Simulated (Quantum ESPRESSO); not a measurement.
# ZrS2 (P-3m1): phonons by level of theory, part 3 of 9

How much do the vibrations of ZrS2 (P-3m1) move from one level of theory to another?

Quantum ESPRESSO 7.5; DFT LDA, scalar-relativistic, plane waves, PseudoDojo norm-conserving pseudopotentials.

So far. Step 8 (Modes along a direction of q (0 0 1)): The field moves one mode, from 326 to 347 cm⁻¹; the others stay.

## Step 9: The LO-TO splitting (1 1 1)

Contents of dynmat.in:

```
&input
   fildyn = 'g.dyn'
   asr = 'crystal'
   fileig = 'dynmat.eig'
   q(1) = 1.0
   q(2) = 1.0
   q(3) = 1.0
/
```

Started as:

```
$ dynmat.x -in dynmat.in > dynmat.out
```

Output:

```text
[banners, grids, parts of the stress and lines that vanish by symmetry left out]
[banner, memory and clock lines left out]
Program DYNMAT v.7.5

     Reading Dynamical Matrix from file g.dyn
     ...Force constants read
     ...epsilon and Z* read
     Acoustic Sum Rule: || Z*(ASR) - Z*(orig)|| =    6.949593E-02
     Acoustic Sum Rule: ||dyn(ASR) - dyn(orig)||=    1.105858E-05

     Polarizability (A^3 units)
     multiply by 0.216565 for Clausius-Mossotti correction
        65.524878   -0.000000    0.000000
        -0.000000   65.524878   -0.000000
        -0.000000   -0.000000   32.962849

     IR activities are in (D/A)^2/amu units

# mode   [cm-1]    [THz]      IR
    1     -0.00   -0.0000    0.0000
    2      0.00    0.0000    0.0000
[...]
8    321.03    9.6242    0.0000
    9    340.29   10.2016    8.6507

[end of the log left out, with the tail of the file of modes that dynmat.x writes under the same name]
```

The job ended after 0.45 s (1 thread of Arm Neoverse V1, shared host).

Numbers from this step:

```
highest mode moved by the LO-TO term : 340.3 cm⁻¹
```

Zone-centre frequencies as printed; negative means imaginary. Modes:

| mode | frequency (cm⁻¹) |
| --- | --- |
| 1 | 0 |
| 2 | 0 |
| 3 | 0 |
| 4 | 163.8 |
| 5 | 255.4 |
| 6 | 255.4 |
| 7 | 285.6 |
| 8 | 321 |
| 9 | 340.3 |

The field moves 2 modes; the highest of them now lies at 340 cm⁻¹, where the highest that moved away lay at 326.

## Step 10: Relaxation, PBEsol, PseudoDojo NC

Each level has its own equilibrium cell, and frequencies belong to that cell.

The potential files change with the level, under the same file names as before.

This step: DFT PBEsol, scalar-relativistic, plane waves, PseudoDojo norm-conserving pseudopotentials (Quantum ESPRESSO 7.5).

Contents of relax.in:

```
&control
   calculation = 'vc-relax'
   prefix = 'x'
   outdir = './tmp'
   pseudo_dir = './pseudo'
   tprnfor = .true.
   tstress = .true.
   forc_conv_thr = 2.0d-05
   etot_conv_thr = 1.0d-07
   nstep = 40
/
&system
   ibrav = 0
   nat = 3
   ntyp = 2
   ecutwfc = 79
   occupations = 'fixed'
   nbnd = 14
/
&electrons
   conv_thr = 1.0d-11
   mixing_beta = 0.7
   electron_maxstep = 100
/
&ions
/
&cell
   press_conv_thr = 0.2
/
ATOMIC_SPECIES
 Zr     91.2240  Zr.upf
 S      32.0600  S.upf
CELL_PARAMETERS angstrom
     3.596063989    0.000000000    0.000000000
    -1.798031992    3.114282769    0.000000000
     0.000000000    0.000000000    5.652541887
ATOMIC_POSITIONS crystal
 Zr     0.000000000   0.000000000   0.000000000
 S      0.666666667   0.333333333   0.743139567
 S      0.333333333   0.666666667   0.256860433
K_POINTS automatic
 12 12 6 0 0 0
```

Started as:

```
$ OMP_NUM_THREADS=1 mpirun -n 8 pw.x -nk 8 -in relax.in > relax.out
```

Output:

```text
[banners, grids, parts of the stress and lines that vanish by symmetry left out]
[banner, memory and clock lines left out]
Program PWSCF v.7.5

[...]
kinetic-energy cutoff     =      79.0000  Ry
     charge density cutoff     =     316.0000  Ry
     scf convergence threshold =      1.0E-11
[...]
energy convergence thresh.=      1.0E-07
     force convergence thresh. =      2.0E-05
     press convergence thresh. =      2.0E-01
     Exchange-correlation= PBESOL
                           (   1   4  10   8   0   0   0)
[...]
12 Sym. Ops., with inversion, found
[...]
number of k points=   100
[...]
End of self-consistent calculation
[...]
highest occupied, lowest unoccupied level (ev):     8.2567    8.7619
!    total energy              =    -145.60721310 Ry
[...]
convergence has been achieved in  15 iterations
[...]
charge density cutoff     =     316.0000  Ry
     scf convergence threshold =      3.8E-13
[...]
press convergence thresh. =      2.0E-01
     Exchange-correlation= PBESOL
                           (   1   4  10   8   0   0   0)
[...]
12 Sym. Ops., with inversion, found
[...]
number of k points=   100
[...]
End of self-consistent calculation
[...]
highest occupied, lowest unoccupied level (ev):     7.2559    8.0166
!    total energy              =    -145.60852704 Ry
[...]
convergence has been achieved in  15 iterations
[...]
atom    1 type  1   force =     0.00000000   -0.00000000   -0.00000000
     atom    2 type  2   force =     0.00000000    0.00000000   -0.00000382
     atom    3 type  2   force =    -0.00000000   -0.00000000    0.00000382
     Total force =     0.000005     Total SCF correction =     0.000001
[...]
total   stress  (Ry/bohr**3)                   (kbar)     P=        0.03
[...]
XML data file, charge density, pseudopotentials, collected wavefunctions
```

It took 4.4 min on 8 MPI ranks; 35 min of CPU time.

The steps of the relaxation:

| step | energy less that of the first step (eV) | largest force (eV/Å) | pressure (GPa) | volume (Å³) |
| --- | --- | --- | --- | --- |
| 1 | 0.0000 | 0.1399 | 2.33 | 63.30 |
| 2 | -0.0079 | 0.0390 | 0.88 | 64.06 |
| 3 | -0.0096 | 0.1166 | 0.16 | 64.55 |
| 4 | -0.0106 | 0.1318 | -0.10 | 64.84 |
| 5 | -0.0117 | 0.1271 | -0.23 | 65.12 |
| 6 | -0.0132 | 0.1064 | -0.30 | 65.46 |
| 7 | -0.0148 | 0.0661 | -0.30 | 65.90 |
| 8 | -0.0163 | 0.0005 | -0.16 | 66.50 |
| 9 | -0.0168 | 0.0282 | -0.05 | 66.75 |
| 10 | -0.0173 | 0.0431 | 0.07 | 66.96 |
| 11 | -0.0177 | 0.0327 | 0.12 | 67.08 |
| 12 | -0.0178 | 0.0117 | 0.06 | 67.09 |
| 13 | -0.0178 | 0.0019 | 0.02 | 67.08 |
| 14 | -0.0178 | 0.0001 | 0.00 | 67.08 |
| 15 | -0.0179 | 0.0001 | 0.00 | 67.08 |

| conventional cell, symmetrised | before | after | change |
| --- | --- | --- | --- |
| a (Å) | 3.596 | 3.627 | +0.9 % |
| b (Å) | 3.596 | 3.627 | +0.9 % |
| c (Å) | 5.653 | 5.886 | +4.1 % |
| volume (Å³/atom) | 21.10 | 22.36 | +6.0 % |

The atoms that moved most (Å, as changes of fractional coordinates times the final cell):

| atom | dx | dy | dz | length |
| --- | --- | --- | --- | --- |
| S2 | 0.000 | 0.000 | 0.058 | 0.058 |
| S3 | 0.000 | 0.000 | -0.058 | 0.058 |

The relaxed structure:

```cif
data_structure
_symmetry_space_group_name_H-M 'P 1'
_symmetry_Int_Tables_number 1
_cell_length_a 3.6274
_cell_length_b 3.6274
_cell_length_c 5.8862
_cell_angle_alpha 90.000
_cell_angle_beta 90.000
_cell_angle_gamma 120.000
_cell_volume 67.08
loop_
_atom_site_label
_atom_site_type_symbol
_atom_site_fract_x
_atom_site_fract_y
_atom_site_fract_z
_atom_site_occupancy
Zr1 Zr 0.00000 0.00000 0.00000 1
S2 S 0.66667 0.33333 0.75301 1
S3 S 0.33333 0.66667 0.24699 1
```

This step gave:

```
volume per atom   : 22.36 Å³
pressure          : 0.003000 GPa
gap on the k-mesh : 0.7607 eV
```

The volume changes by +6.0 % from the cell with which this run began.

## Step 11: Ground state, PBEsol, PseudoDojo NC

Contents of scf.in:

```
&control
   calculation = 'scf'
   prefix = 'x'
   outdir = './tmp'
   pseudo_dir = './pseudo'
   tprnfor = .true.
   tstress = .true.
/
&system
   ibrav = 0
   nat = 3
   ntyp = 2
   ecutwfc = 66.0
   occupations = 'fixed'
   nbnd = 14
/
&electrons
   conv_thr = 1.0d-12
   mixing_beta = 0.7
   electron_maxstep = 100
/
ATOMIC_SPECIES
 Zr     91.2240  Zr.upf
 S      32.0600  S.upf
CELL_PARAMETERS angstrom
     3.627431066    0.000000000    0.000000000
    -1.813715532    3.141447454    0.000000000
     0.000000000    0.000000000    5.886207350
ATOMIC_POSITIONS crystal
 Zr     0.000000000   0.000000000   0.000000000
 S      0.666666667   0.333333333   0.753008028
 S      0.333333333   0.666666667   0.246991972
K_POINTS automatic
 9 9 4 0 0 0
```

Started as:

```
$ OMP_NUM_THREADS=1 mpirun -n 8 pw.x -nk 8 -in scf.in > scf.out
```

Output:

```text
[banners, grids, parts of the stress and lines that vanish by symmetry left out]
[banner, memory and clock lines left out]
Program PWSCF v.7.5

[...]
kinetic-energy cutoff     =      66.0000  Ry
     charge density cutoff     =     264.0000  Ry
     scf convergence threshold =      1.0E-12
[...]
Exchange-correlation= PBESOL
                           (   1   4  10   8   0   0   0)
[...]
12 Sym. Ops., with inversion, found
[...]
number of k points=    43
[...]
End of self-consistent calculation
[...]
highest occupied, lowest unoccupied level (ev):     7.2514    8.0540
!    total energy              =    -145.60842604 Ry
[...]
convergence has been achieved in  16 iterations
[...]
atom    1 type  1   force =     0.00000000   -0.00000000    0.00000000
     atom    2 type  2   force =     0.00000000    0.00000000    0.00005821
     atom    3 type  2   force =     0.00000000    0.00000000   -0.00005821
     Total force =     0.000082     Total SCF correction =     0.000000
[...]
total   stress  (Ry/bohr**3)                   (kbar)     P=        0.08
[...]
XML data file, charge density, pseudopotentials, collected wavefunctions
```

It took 11 s on 8 MPI ranks.

This step gave:

```
pressure          : 0.007333 GPa
gap on the k-mesh : 0.8026 eV
```

## Step 12: Zone-centre response, PBEsol, PseudoDojo NC

It starts from a fresh copy of the ground state of step 11.

Contents of ph.in:

```
phonons
&inputph
   prefix = 'x'
   outdir = './tmp'
   fildyn = 'g.dyn'
   tr2_ph = 1.0d-18
   epsil = .true.
/
0.000000000000 0.000000000000 0.000000000000
```

Started as:

```
$ OMP_NUM_THREADS=1 mpirun -n 8 ph.x -nk 8 -in ph.in > ph.out
```

Output:

```text
[banners, grids, parts of the stress and lines that vanish by symmetry left out]
[banner, memory and clock lines left out]
Program PHONON v.7.5

[...]
Exchange-correlation= PBESOL
                           (   1   4  10   8   0   0   0)
[...]
kinetic-energy cut-off    =      66.0000  Ry
     charge density cut-off    =     264.0000  Ry
     convergence threshold     =      1.0E-18
[...]
Exchange-correlation= PBESOL
                           (   1   4  10   8   0   0   0)
[...]
q = (   0.0000000   0.0000000   0.0000000 )
     13 Sym.Ops. (with q -> -q+G )
     G cutoff =  314.2247  (  32787 G-vectors)     FFT grid: ( 36, 36, 60)
     number of k points=    43
[...]
Mode symmetry, D_3d (-3m)  point group:
[...]
Dielectric constant
[...]
End of electric fields calculation
          Dielectric constant in cartesian axis
          (      12.632445977      -0.000000004       0.000000000 )
[...]
atom    2  S     Mean Z*:       -2.72114
[...]
atom    3  S     Mean Z*:       -2.72114
[...]
q = (    0.000000000   0.000000000   0.000000000 )
[...]
freq (    1) =      -0.206040 [THz] =      -6.872754 [cm-1]
     freq (    2) =      -0.202754 [THz] =      -6.763136 [cm-1]
     freq (    3) =      -0.202754 [THz] =      -6.763136 [cm-1]
     freq (    4) =       4.729640 [THz] =     157.763796 [cm-1]
     freq (    5) =       4.729640 [THz] =     157.763796 [cm-1]
     freq (    6) =       7.501614 [THz] =     250.226916 [cm-1]
     freq (    7) =       7.501614 [THz] =     250.226916 [cm-1]
     freq (    8) =       9.375438 [THz] =     312.730958 [cm-1]
     freq (    9) =       9.691144 [THz] =     323.261770 [cm-1]
[...]
Mode symmetry, D_3d (-3m)  point group:
     freq (   1-   1) =         -6.9  [cm-1]   --> A_2u L_2'       I
     freq (   2-   3) =         -6.8  [cm-1]   --> E_u  L_3'       I
     freq (   4-   5) =        157.8  [cm-1]   --> E_u  L_3'       I
     freq (   6-   7) =        250.2  [cm-1]   --> E_g  L_3        R
     freq (   8-   8) =        312.7  [cm-1]   --> A_1g L_1        R
     freq (   9-   9) =        323.3  [cm-1]   --> A_2u L_2'       I
```

Run time: 4.4 min. Hardware: 8 MPI ranks.

Read from the output:

| Property | Result |
| --- | --- |
| miss of the charge sum rule | 0.07112 e |
| largest acoustic frequency at the zone centre before the sum rule | -6.87 cm⁻¹ |
| highest optical zone-centre mode (no LO-TO term) | 323.3 cm⁻¹ |
| lowest optical zone-centre mode | 157.8 cm⁻¹ |
| mean high-frequency dielectric constant | 10.41 |
| largest Born charge in size (third of the trace) | 5.426 e |

Born charge (rows field, columns displacement), before the sum rule (e), principal values of the symmetric part by kind of site:

| atom | atoms with these values | low | middle | high | mean |
| --- | --- | --- | --- | --- | --- |
| Zr1 | 1 | 1.96 | 7.16 | 7.16 | 5.43 |
| S2 | 2 | -3.62 | -3.62 | -0.98 | -2.74 |

In full for Zr1:

```
7.16 0.00 0.00
0.00 7.16 0.00
0.00 0.00 1.96
```

The acoustic modes at Γ come out as far as 6.9 cm⁻¹ from zero, where they should vanish, a small numerical error; the Born charges miss their sum rule by 0.071 e, too much: mesh or cutoff is short for the field response.

## Step 13: Modes with the sum rule, PBEsol, PseudoDojo NC

Contents of dynmat.in:

```
&input
   fildyn = 'g.dyn'
   asr = 'crystal'
   fileig = 'dynmat.eig'
   lperm = .true.
/
```

Started as:

```
$ dynmat.x -in dynmat.in > dynmat.out
```

Output:

```text
[banners, grids, parts of the stress and lines that vanish by symmetry left out]
[banner, memory and clock lines left out]
Program DYNMAT v.7.5

     Reading Dynamical Matrix from file g.dyn
     ...Force constants read
     ...epsilon and Z* read
     Acoustic Sum Rule: || Z*(ASR) - Z*(orig)|| =    5.821596E-02
     Acoustic Sum Rule: ||dyn(ASR) - dyn(orig)||=    6.717596E-04
     A direction for q was not specified:TO-LO splitting will be absent

     Polarizability (A^3 units)
     multiply by 0.241752 for Clausius-Mossotti correction
        62.090580   -0.000000    0.000000
        -0.000000   62.090580    0.000000
[...]
IR activities are in (D/A)^2/amu units

# mode   [cm-1]    [THz]      IR
    1     -0.00   -0.0000    0.0000
    2      0.00    0.0000    0.0000
[...]
8    312.73    9.3754    0.0000
    9    323.19    9.6889    2.3527

Electronic dielectric permittivity tensor (relative, adimensional)
[...]
... with zone-center polar mode contributions
[...]
-0.000000   53.107183   -0.000000
        -0.000000   -0.000000    6.679618

[end of the log left out, with the tail of the file of modes that dynmat.x writes under the same name]
```

Run time: 0.46 s. Hardware: 1 thread.

Numbers from this step:

| Quantity | Value |
| --- | --- |
| highest optical zone-centre mode (no LO-TO term) | 323.2 cm⁻¹ |
| lowest optical zone-centre mode | 157.6 cm⁻¹ |
| mean static dielectric constant | 37.63 |

Unit eigenvectors of the mass-weighted matrix after the sum rule; no LO-TO term. Modes at Γ, with each element's share of the kinetic energy:

| mode | frequency (cm⁻¹) | symmetry | Zr % | S % |
| --- | --- | --- | --- | --- |
| 1 | 0.0 | acoustic | 59 | 41 |
| 2 | 0.0 | acoustic | 59 | 41 |
| 3 | 0.0 | acoustic | 59 | 41 |
| 4 | 157.6 | Eu | 41 | 59 |
| 5 | 157.6 | Eu | 41 | 59 |
| 6 | 250.2 | Eg | 0 | 100 |
| 7 | 250.2 | Eg | 0 | 100 |
| 8 | 312.7 | A1g | 0 | 100 |
| 9 | 323.2 | A2u | 41 | 59 |

With PBEsol and PseudoDojo NC the highest optical mode lies at 323 cm⁻¹, -0.9 % from the first level, in a cell 6.0 % larger.

(Continued in part 4 of 9.)

[Host names and launcher messages were left out of these logs when they were recorded.]

[Logs are printed without paths, hosts, clocks, repeated set-up lines and the standing remarks that a program may print on its own settings, such as how far it seeks lower states.]

[Hosts, paths, dates, database ids (printed as entryN), source tags and the programs' standing remarks are cut or masked in the printed files.]
